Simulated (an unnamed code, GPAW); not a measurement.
# RbS3F (model structure): convergence and level of theory in optics

How far do the settings move the optical read-outs of RbS3F (model structure)? The cell was made here by substitution or stacking, whether or not such a phase is known. It was built so: All Cl replaced by F and O replaced by S in the R3m structure of RbClO3. The cell is first relaxed with the unnamed code.

Calculated with GPAW 26.7.0; DFT, RPBE, plane-wave PAW (GPAW data sets), scalar-relativistic, RPA, optical limit.

Report form: the programs' logs are mostly left out.

**1. Starting point**

Symmetry: R3m, No. 160, trigonal system. The conventional cell has a = 6.851 Å, b = 6.851 Å, c = 9.191 Å, α = 90.00°, β = 90.00°, γ = 120.00°. Nearest to Rb lie 9 S at 3.46 to 3.50 Å. S has 1 F at 1.66 Å nearest. Nearest to F lie 3 S at 1.66 Å. All Cl replaced by F and O replaced by S in the R3m structure of RbClO3. Farther neighbours and most contacts between anions are not listed.

**2. Relaxation**

The structure was built or cut out here, so it is relaxed before any spectrum is computed.

This step: DFT, RPBE, plane-wave PAW, default files, scalar-relativistic, relaxation (unnamed code).

File input.yaml:

```yaml
crystal:
  lattice:
    - [3.42557846, 1.97775865, 3.06382718]
    - [-3.42557846, 1.97775865, 3.06382718]
    - [0.0, -3.95551729, 3.06382718]
  atoms:
    - { symbol: Rb, position: [0.0, 0.0, 0.0] }
    - { symbol: S, position: [0.1389, 0.5277, 0.5277] }
    - { symbol: S, position: [0.5277, 0.5277, 0.1389] }
    - { symbol: S, position: [0.5277, 0.1389, 0.5277] }
    - { symbol: F, position: [0.4668, 0.4668, 0.4668] }
kpoints:
  mp_grid: { grid: [5, 5, 5] }
scf:
  occupations: { method: fermi_dirac, width: 0.05 }
hamiltonian:
  xc: rpbe
output:
  forces: true
  stress: true
relax:
  f_tol: 0.02
  max_steps: 50
  cell: {}
```

The run is started by

```sh
> dft run input.yaml --threads 1 --pin off --max-ram 4096MiB --backend cpu --events-out ev --progress --plain --runs-dir out
```

The job ended after 3.6 min (1 thread of Arm Neoverse V2, shared host; peak memory 0.39 GiB).

Relaxation path (22 of 45):

| step | energy less that of the first step (eV) | largest force component (eV/Å) | pressure (GPa) | volume (Å³) |
| --- | --- | --- | --- | --- |
| 1 | 0.0000 | 7.2015 | 17.05 | 124.54 |
| 3 | -3.1886 | 1.6294 | 2.97 | 137.10 |
| 5 | -4.0275 | 0.6904 | -0.68 | 124.41 |
| 7 | -5.7904 | 2.2283 | -1.68 | 112.28 |
| 9 | -7.6062 | 3.4140 | 13.92 | 104.86 |
| 11 | -8.6218 | 0.4586 | 1.95 | 123.05 |
| 14 | -8.8195 | 0.0660 | 0.19 | 144.73 |
| 16 | -8.8223 | 0.0223 | -0.04 | 147.44 |
| 18 | -8.8224 | 0.0016 | 0.00 | 147.46 |
| 20 | -8.8827 | 0.0638 | 0.38 | 153.49 |
| 22 | -8.9189 | 0.0564 | 0.04 | 163.43 |
| 24 | -8.9271 | 0.1708 | 0.11 | 160.85 |
| 26 | -8.9337 | 0.0059 | 0.02 | 161.51 |
| 28* | -9.0016 | 0.0123 | 0.42 | 161.85 |
| 30 | -9.0706 | 0.0097 | 0.24 | 170.13 |
| 32 | -9.0878 | 0.0215 | -0.21 | 180.50 |
| 35 | -9.0940 | 0.0035 | 0.01 | 176.77 |
| 37 | -9.1573 | 0.0152 | 0.17 | 181.12 |
| 39 | -9.1673 | 0.0028 | 0.01 | 188.47 |
| 41* | -9.1826 | 0.0027 | 0.08 | 189.17 |
| 43 | -9.1847 | 0.0730 | 0.08 | 194.45 |
| 45* | -9.1882 | 0.0016 | 0.02 | 194.70 |

Relaxation steps marked * repeat the geometry before them on a plane-wave basis chosen anew for their cell, so energy and pressure can jump there. Other such steps can lie between the rows shown. Relaxation step 24 was tried and not accepted.

Forces are held to the 6 operations that the run works with; a distortion that breaks them can't arise in this run.

| cell as run | before | after | change |
| --- | --- | --- | --- |
| a (Å) | 5.003 | 6.358 | +27.1 % |
| b (Å) | 5.003 | 6.358 | +27.1 % |
| c (Å) | 5.003 | 6.358 | +27.1 % |
| α (°) | 86.42 | 63.21 | -26.9 % |
| β (°) | 86.42 | 63.21 | -26.9 % |
| γ (°) | 86.42 | 63.21 | -26.9 % |
| volume (Å³/atom) | 24.91 | 38.94 | +56.3 % |

The atoms that moved most (Å, as changes of fractional coordinates times the final cell):

| atom | dx | dy | dz | length |
| --- | --- | --- | --- | --- |
| Rb1 | 0.000 | 0.000 | 2.901 | 2.901 |
| F5 | 0.000 | 0.000 | -1.590 | 1.590 |
| S3 | 0.000 | 1.119 | -0.437 | 1.201 |
| S2 | -0.969 | -0.560 | -0.437 | 1.201 |
| S4 | 0.969 | -0.560 | -0.437 | 1.201 |

Final coordinates:

```cif
data_structure
_symmetry_space_group_name_H-M 'P 1'
_symmetry_Int_Tables_number 1
_cell_length_a 6.3581
_cell_length_b 6.3581
_cell_length_c 6.3581
_cell_angle_alpha 63.215
_cell_angle_beta 63.215
_cell_angle_gamma 63.215
_cell_volume 194.70
loop_
_atom_site_label
_atom_site_type_symbol
_atom_site_fract_x
_atom_site_fract_y
_atom_site_fract_z
_atom_site_occupancy
Rb1 Rb 0.19103 0.19103 0.19103 1
S2 S 0.91621 0.59590 0.59590 1
S3 S 0.59590 0.59590 0.91621 1
S4 S 0.59590 0.91621 0.59590 1
F5 F 0.36206 0.36206 0.36206 1
```

The relaxation ends with a largest force component of 0.0016 eV/Å and a pressure of 0.02 GPa.

**3. Ground state**

First the ground state: is it a metal or has it a gap?

This step: DFT, RPBE, plane-wave PAW (GPAW data sets), scalar-relativistic, ground state (GPAW 26.7.0).

File gs.py:

```python
from ase import Atoms
from ase.dft.bandgap import bandgap
from gpaw import GPAW, PW, FermiDirac

atoms = Atoms(['Rb', 'S', 'S', 'S', 'F'],
              cell=[[3.33226541, 1.92388434, 5.06168876],
                    [-3.33226541, 1.92388434, 5.06168876],
                    [0.00000000, -3.84776866, 5.06168877]],
              scaled_positions=[[0.19103395, 0.19103395, 0.19103395],
                                [0.91620768, 0.59589792, 0.59589792],
                                [0.59589792, 0.59589792, 0.91620768],
                                [0.59589792, 0.91620768, 0.59589792],
                                [0.36206254, 0.36206254, 0.36206254]],
              pbc=[True, True, True])
atoms.calc = GPAW(mode=PW(450), xc='RPBE', kpts={'size': (4, 4, 4), 'gamma': True},
                  occupations=FermiDirac(0.05), maxiter=150, txt='gs.txt')
print('energy (eV)', atoms.get_potential_energy())
print('Fermi level (eV)', atoms.calc.get_fermi_level())
print('valence electrons', atoms.calc.get_number_of_electrons())
print('gap (eV)', bandgap(atoms.calc, output=None)[0])
print('direct gap (eV)', bandgap(atoms.calc, direct=True, output=None)[0])
atoms.calc.write('gs.gpw')
```

The run is started by

```sh
> OMP_NUM_THREADS=1 python gs.py
```

This step gave:

* energy: -16.78 eV
* Fermi energy: 0.7288 eV
* gap on the k-mesh: 1.894 eV
* direct gap on the mesh: 1.895 eV
* electrons: 34

There is a gap, 1.89 eV on this mesh (points off the mesh can give less), so no carriers' term is needed.

**4. Bands for the response**

The response needs many more empty bands than the density does.

This step: DFT, RPBE, plane-wave PAW (GPAW data sets), scalar-relativistic, bands at fixed density (GPAW 26.7.0).

File nscf.py:

```python
from ase.dft.bandgap import bandgap
from gpaw import GPAW, FermiDirac

calc = GPAW('gs.gpw').fixed_density(kpts={'size': (6, 6, 6), 'gamma': True}, nbands=85, convergence={'bands': 79},
                                    occupations=FermiDirac(0.001), txt='nscf.txt')
print('gap (eV)', bandgap(calc, output=None)[0])
print('direct gap (eV)', bandgap(calc, direct=True, output=None)[0])
print('top band over the Fermi level (eV)', min(calc.get_eigenvalues(kpt=k)[78] for k in range(len(calc.get_ibz_k_points()))) - calc.get_fermi_level())
calc.write('full.gpw', mode='all')
```

The run is started by

```sh
> OMP_NUM_THREADS=1 python nscf.py
```

Numbers from this step:

```
gap on the k-mesh      : 1.876 eV
direct gap on the mesh : 1.883 eV
```

**5. Dielectric function, RPA**

Transitions between filled and empty bands, summed over the zone, give the optical response, so mesh, band count and broadening shape it.

The induced potential is part of this response.

This step: DFT, RPBE, plane-wave PAW (GPAW data sets), scalar-relativistic, RPA, optical limit (GPAW 26.7.0).

File df.py:

```python
from gpaw.response.df import DielectricFunction

df = DielectricFunction('full.gpw', frequencies={'type': 'nonlinear', 'domega0': 0.03, 'omega2': 8},
                        ecut=50,
                        eta=0.2,
                        nbands=79,
                        txt='df.txt')
for direction in ['x', 'z']:
    df.get_dielectric_function(xc='RPA', direction=direction, filename=f'df_{direction}.csv')
```

The run is started by

```sh
> OMP_NUM_THREADS=1 python df.py
```

This step gave:

* electronic dielectric constant ε∞, mean over x, y and z (by symmetry where fewer were run): 2.377
* main peak of Im epsilon, first axis: 4.364 eV

Values under the direct gap are tails of Lorentzian lines. Im ε against photon energy; read off at these points:

| photon energy (eV) | E ∥ x | E ∥ z |
| --- | --- | --- |
| 0.00 | 0 | 0 |
| 0.50 | 0.0114 | 0.00266 |
| 1.00 | 0.0250 | 0.00582 |
| 1.50 | 0.0452 | 0.0108 |
| 2.00 | 0.0920 | 0.0257 |
| 2.50 | 0.160 | 0.0521 |
| 3.00 | 0.551 | 0.126 |
| 3.50 | 1.07 | 0.128 |
| 4.00 | 2.68 | 0.219 |
| 4.38 | 3.05 | 0.303 |
| 4.50 | 2.98 | 0.285 |
| 5.00 | 1.84 | 0.229 |
| 5.50 | 0.727 | 0.261 |
| 6.00 | 0.690 | 0.493 |
| 6.50 | 0.931 | 0.515 |
| 7.00 | 0.920 | 0.721 |
| 7.50 | 0.963 | 0.975 |
| 8.00 | 1.16 | 0.864 |
| 8.50 | 0.934 | 0.895 |
| 8.77 | 1.01 | 0.999 |
| 9.00 | 1.26 | 0.901 |
| 9.50 | 1.28 | 0.610 |
| 10.00 | 1.53 | 0.661 |
| 10.31 | 1.58 | 0.570 |
| 10.50 | 1.53 | 0.519 |
| 11.00 | 1.55 | 0.544 |
| 11.50 | 1.17 | 0.669 |
| 12.00 | 0.922 | 0.665 |
| 12.50 | 0.927 | 0.686 |
| 13.00 | 1.15 | 0.784 |
| 13.50 | 1.11 | 0.746 |
| 14.00 | 1.21 | 0.687 |
| 14.22 | 1.23 | 0.708 |
| 14.50 | 1.19 | 0.772 |
| 15.00 | 0.910 | 0.833 |
| 15.50 | 0.788 | 0.870 |
| 15.63 | 0.781 | 0.877 |
| 16.00 | 0.783 | 0.797 |
| 16.50 | 0.616 | 0.726 |
| 17.00 | 0.564 | 0.746 |
| 17.50 | 0.570 | 0.806 |
| 18.00 | 0.540 | 0.805 |
| 18.50 | 0.528 | 0.852 |
| 19.00 | 0.458 | 0.742 |
| 19.50 | 0.373 | 0.712 |

**6. Local-field cutoff, 15 eV**

The size of the dielectric matrix is changed.

File df.py:

```python
from gpaw.response.df import DielectricFunction

df = DielectricFunction('full.gpw', frequencies={'type': 'nonlinear', 'domega0': 0.03, 'omega2': 8},
                        ecut=15,
                        eta=0.2,
                        nbands=79,
                        txt='df.txt')
for direction in ['z']:
    df.get_dielectric_function(xc='RPA', direction=direction, filename=f'df_{direction}.csv')
```

The run is started by

```sh
> OMP_NUM_THREADS=1 python df.py
```

Read-outs, printed or worked out from the files:

```
main peak of Im epsilon, E along z        : 18.12 eV
electronic dielectric constant ε∞ along z : 1.852
```

The local-field cutoff is low, so local fields may not be converged.

The runs together. Table of Im ε by photon energy; read off at these points:

| photon energy (eV) | base run | local-field cutoff, 15 eV |
| --- | --- | --- |
| 0.00 | 0 | 0 |
| 0.50 | 0.00266 | 0.00296 |
| 1.00 | 0.00582 | 0.00656 |
| 1.50 | 0.0108 | 0.0124 |
| 2.00 | 0.0257 | 0.0299 |
| 2.50 | 0.0521 | 0.0727 |
| 3.00 | 0.126 | 0.172 |
| 3.50 | 0.128 | 0.177 |
| 4.00 | 0.219 | 0.163 |
| 4.50 | 0.285 | 0.265 |
| 5.00 | 0.229 | 0.234 |
| 5.50 | 0.261 | 0.272 |
| 6.00 | 0.493 | 0.493 |
| 6.50 | 0.515 | 0.522 |
| 7.00 | 0.721 | 0.746 |
| 7.50 | 0.975 | 1.01 |
| 8.00 | 0.864 | 0.849 |
| 8.50 | 0.895 | 0.881 |
| 8.77 | 0.999 | 0.941 |
| 9.00 | 0.901 | 0.831 |
| 9.50 | 0.610 | 0.594 |
| 10.00 | 0.661 | 0.636 |
| 10.50 | 0.519 | 0.521 |
| 11.00 | 0.544 | 0.579 |
| 11.50 | 0.669 | 0.718 |
| 12.00 | 0.665 | 0.709 |
| 12.50 | 0.686 | 0.706 |
| 12.92 | 0.792 | 0.795 |
| 13.00 | 0.784 | 0.778 |
| 13.50 | 0.746 | 0.757 |
| 14.00 | 0.687 | 0.739 |
| 14.50 | 0.772 | 0.840 |
| 15.00 | 0.833 | 0.942 |
| 15.50 | 0.870 | 0.970 |
| 15.63 | 0.877 | 0.977 |
| 16.00 | 0.797 | 0.888 |
| 16.50 | 0.726 | 0.861 |
| 17.00 | 0.746 | 0.922 |
| 17.50 | 0.806 | 1.02 |
| 18.00 | 0.805 | 1.05 |
| 18.16 | 0.841 | 1.05 |
| 18.39 | 0.870 | 0.992 |
| 18.50 | 0.852 | 0.952 |
| 19.00 | 0.742 | 0.829 |
| 19.50 | 0.712 | 0.841 |

ε∞ along z goes from 1.82 to 1.85 and the main peak along z, at 8.77 eV before, now lies at 18.1 eV (another peak of like height takes the lead).

**7. One more variant**

In this try the input is made faulty on purpose, to show what that does.

File df.py:

```python
from gpaw.response.df import DielectricFunction

df = DielectricFunction('full.gpw', frequencies={'type': 'nonlinear', 'domega0': 0.03, 'omega2': 8},
                        ecut=50,
                        eta=0.2,
                        nbands=79,
                        txt='df.txt')
for direction in ['w']:
    df.get_dielectric_function(xc='RPA', direction=direction, filename=f'df_{direction}.csv')
```

The run is started by

```sh
> OMP_NUM_THREADS=1 python df.py
```

The run ended with an error.

The fault put into the input: a direction that is no axis.

The cure is to go back to the base run's input.

**8. Broadening, 0.5 eV**

Only the lines' width or shape changes, not the transitions.

File df.py:

```python
from gpaw.response.df import DielectricFunction

df = DielectricFunction('full.gpw', frequencies={'type': 'nonlinear', 'domega0': 0.03, 'omega2': 8},
                        ecut=50,
                        eta=0.5,
                        nbands=79,
                        txt='df.txt')
for direction in ['x']:
    df.get_dielectric_function(xc='RPA', direction=direction, filename=f'df_{direction}.csv')
```

The run is started by

```sh
> OMP_NUM_THREADS=1 python df.py
```

Numbers from this step:

| Quantity | Value |
| --- | --- |
| electronic dielectric constant ε∞ along x | 2.646 |
| main peak of Im epsilon, first axis | 4.387 eV |

The runs together. The Im ε by photon energy; read off at these points:

| photon energy (eV) | base run | broadening, 0.5 eV |
| --- | --- | --- |
| 0.00 | 0 | 0 |
| 0.50 | 0.0114 | 0.0277 |
| 1.00 | 0.0250 | 0.0605 |
| 1.50 | 0.0452 | 0.107 |
| 2.00 | 0.0920 | 0.184 |
| 2.50 | 0.160 | 0.329 |
| 3.00 | 0.551 | 0.666 |
| 3.50 | 1.07 | 1.16 |
| 4.00 | 2.68 | 1.94 |
| 4.38 | 3.05 | 2.24 |
| 4.50 | 2.98 | 2.21 |
| 5.00 | 1.84 | 1.65 |
| 5.50 | 0.727 | 1.02 |
| 6.00 | 0.690 | 0.856 |
| 6.50 | 0.931 | 0.909 |
| 7.00 | 0.920 | 0.937 |
| 7.50 | 0.963 | 0.987 |
| 8.00 | 1.16 | 1.05 |
| 8.50 | 0.934 | 1.03 |
| 9.00 | 1.26 | 1.16 |
| 9.50 | 1.28 | 1.26 |
| 10.00 | 1.53 | 1.38 |
| 10.31 | 1.58 | 1.42 |
| 10.38 | 1.57 | 1.42 |
| 10.50 | 1.53 | 1.42 |
| 11.00 | 1.55 | 1.36 |
| 11.50 | 1.17 | 1.17 |
| 12.00 | 0.922 | 1.01 |
| 12.50 | 0.927 | 0.982 |
| 13.00 | 1.15 | 1.05 |
| 13.50 | 1.11 | 1.08 |
| 14.00 | 1.21 | 1.10 |
| 14.22 | 1.23 | 1.10 |
| 14.50 | 1.19 | 1.06 |
| 15.00 | 0.910 | 0.909 |
| 15.50 | 0.788 | 0.802 |
| 16.00 | 0.783 | 0.741 |
| 16.50 | 0.616 | 0.647 |
| 17.00 | 0.564 | 0.590 |
| 17.50 | 0.570 | 0.568 |
| 18.00 | 0.540 | 0.540 |
| 18.50 | 0.528 | 0.509 |
| 19.00 | 0.458 | 0.457 |
| 19.50 | 0.373 | 0.401 |

ε∞ along x goes from 2.66 to 2.65 and the main peak goes from 4.36 to 4.39 eV.

**9. Long-range kernel, α = 0.1 with scissors of 1 eV**

A model kernel that shifts strength to the edge, as excitons do.

This step: DFT, RPBE, plane-wave PAW (GPAW data sets), scalar-relativistic, linear-response TDDFT with the long-range kernel, α = 0.1, optical limit (GPAW 26.7.0).

File df.py:

```python
from gpaw.response.df import DielectricFunction

df = DielectricFunction('full.gpw', frequencies={'type': 'nonlinear', 'domega0': 0.03, 'omega2': 8},
                        ecut=50,
                        eta=0.2,
                        nbands=79,
                        eshift=1,
                        txt='df.txt')
for direction in ['x']:
    df.get_dielectric_function(xc='LR0.1', direction=direction, filename=f'df_{direction}.csv')
```

The run is started by

```sh
> OMP_NUM_THREADS=1 python df.py
```

Numbers from this step:

```
electronic dielectric constant ε∞ along x : 2.468
main peak of Im epsilon, first axis       : 5.178 eV
```

The runs together. Table of Im ε by photon energy; read off at these points:

| photon energy (eV) | base run | long-range kernel, α = 0.1 with scissors of 1 eV |
| --- | --- | --- |
| 0.0 | 0 | 0 |
| 1.0 | 0.0250 | 0.0133 |
| 2.0 | 0.0920 | 0.0338 |
| 3.0 | 0.551 | 0.101 |
| 4.0 | 2.68 | 0.580 |
| 4.4 | 3.05 | 1.12 |
| 5.0 | 1.84 | 2.81 |
| 5.2 | 1.18 | 3.15 |
| 6.0 | 0.690 | 1.83 |
| 7.0 | 0.920 | 0.701 |
| 8.0 | 1.16 | 0.942 |
| 9.0 | 1.26 | 1.18 |
| 10.0 | 1.53 | 1.28 |
| 10.3 | 1.59 | 1.33 |
| 11.0 | 1.55 | 1.56 |
| 11.3 | 1.35 | 1.62 |
| 12.0 | 0.922 | 1.58 |
| 13.0 | 1.15 | 0.944 |
| 14.0 | 1.21 | 1.16 |
| 14.2 | 1.23 | 1.15 |
| 15.0 | 0.910 | 1.24 |
| 16.0 | 0.783 | 0.952 |
| 17.0 | 0.564 | 0.816 |
| 18.0 | 0.540 | 0.589 |
| 19.0 | 0.458 | 0.563 |

ε∞ along x goes from 2.66 to 2.47 and the main peak goes from 4.36 to 5.18 eV. Kernel and scissors change together here, so their effects are mixed.

**10. Runs side by side**

Missteps, static runs and runs along another axis are left out of this table.

Results by setting:

| no. | run | electronic dielectric constant ε∞ along x | main peak of Im epsilon, first axis (eV) |
| --- | --- | --- | --- |
| 1 | dielectric function, RPA | 2.658 | 4.364 |
| 2 | broadening, 0.5 eV | 2.646 | 4.387 |
| 3 | long-range kernel, α = 0.1 with scissors of 1 eV | 2.468 | 5.178 |

**11. What came out**

```json
{
  "electronic dielectric constant ε∞, mean over x, y and z (by symmetry where fewer were run) (RPA)": "2.38",
  "main peak of Im epsilon, first axis": "4.36 eV"
}
```

ε∞, missteps apart, moves most in “long-range kernel, α = 0.1 with scissors of 1 eV, E ∥ x” (-7 %) and “local-field cutoff, 15 eV, E ∥ z” (+2 %). It changes by under 1 % in “broadening, 0.5 eV, E ∥ x”. On the mesh the gap is 1.88 eV and the least direct gap 1.88 eV. Across the runs of step 10 the electronic dielectric constant ε∞ along x runs from 2.47 (long-range kernel, α = 0.1 with scissors of 1 eV) to 2.66 (dielectric function, RPA). In the base spectrum excitons and phonon-assisted transitions are missing; RPBE gaps are as a rule too small, which pulls the onset down and ε∞ up. Long-range and bootstrap kernels model the attraction of electron and hole only roughly. The sum runs over mesh points, so small or evenly spaced maxima can still be ripples of the mesh. The cell grew by 56 % in the relaxation, which can come from the guessed start or, where layers or molecules are weakly bound, from the missing dispersion term; a larger cell lowers ε. In this version of GPAW the matrix elements of the optical limit are incomplete, which can lower ε − 1 by up to a tenth where first-row anions or d states rule, and shift it by more in d metals. Besides steps told in other documents, this task had 2 runs with a known fault of program or setting; those not told in a step above aren't shown.

[Machine, clock and banner lines and Python warnings are left out of the logs.]

[Logs are printed without paths, hosts, clocks, repeated set-up lines and the standing remarks that a program may print on its own settings, such as how far it seeks lower states.]

[Hosts, paths, dates, database ids (printed as entryN), source tags and the programs' standing remarks are cut or masked in the printed files.]
